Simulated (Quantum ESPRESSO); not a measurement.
Entries from a set of simulations; values are calculated unless marked as measured.

### Be3N2 (P6_3/mmc): cell and dielectric tensors by ph.x

The structure is hexagonal, space group P6_3/mmc (No. 194). Conventional cell: a = 2.839 Å, b = 2.839 Å, c = 9.713 Å, α = 90.00°, β = 90.00°, γ = 120.00°. Nearest to Be lie 4 N at 1.67 to 1.81 Å. Nearest to Be lie 3 N at 1.64 Å. Nearest to N lie 6 Be at 1.81 Å. N has 5 Be at 1.64 to 1.67 Å nearest. Farther neighbours and most contacts between anions are not listed.

| Quantity | Value |
| --- | --- |
| method | Quantum ESPRESSO plane-wave DFT, PBEsol, GBRV 1.5 PBEsol potentials; DFPT dielectric tensors, Born charges and zone-centre modes of the host (and 1 further level or step) |
| program | Quantum ESPRESSO 7.5 |
| settings of one run | pp set GBRV 1.5 PBEsol, k points 10x10x4 Gamma-centred, cutoff 544.228 eV, 26 bands, potential files N: n_pbesol_v1.2.uspp.F.UPF, Be: be_pbesol_v1.4.uspp.F.UPF, valence N: 5.0, Be: 4.0 e, potential kinds N: us, Be: us, cell from relaxed with Quantum ESPRESSO at this level in an earlier run |
| cost | 2 runs, 20 min in all on 4 MPI ranks of Arm Neoverse V2, shared host (the runs of this entry) |
| electronic dielectric constant, mean | 4.85 |
| static dielectric constant, mean | 19.66 |
| lowest optical mode | 233 cm⁻¹ |
| highest optical mode without the long-range field | 1112 cm⁻¹ |

The electrons alone screen by 4.85 on average and the ions raise this to 19.66, so the ions give 75 % of the static constant. The static tensor is anisotropic, from 11.73 to 35.52.

[Hosts, paths, dates, database ids (printed as entryN), source tags and the programs' standing remarks are cut or masked in the printed files.]
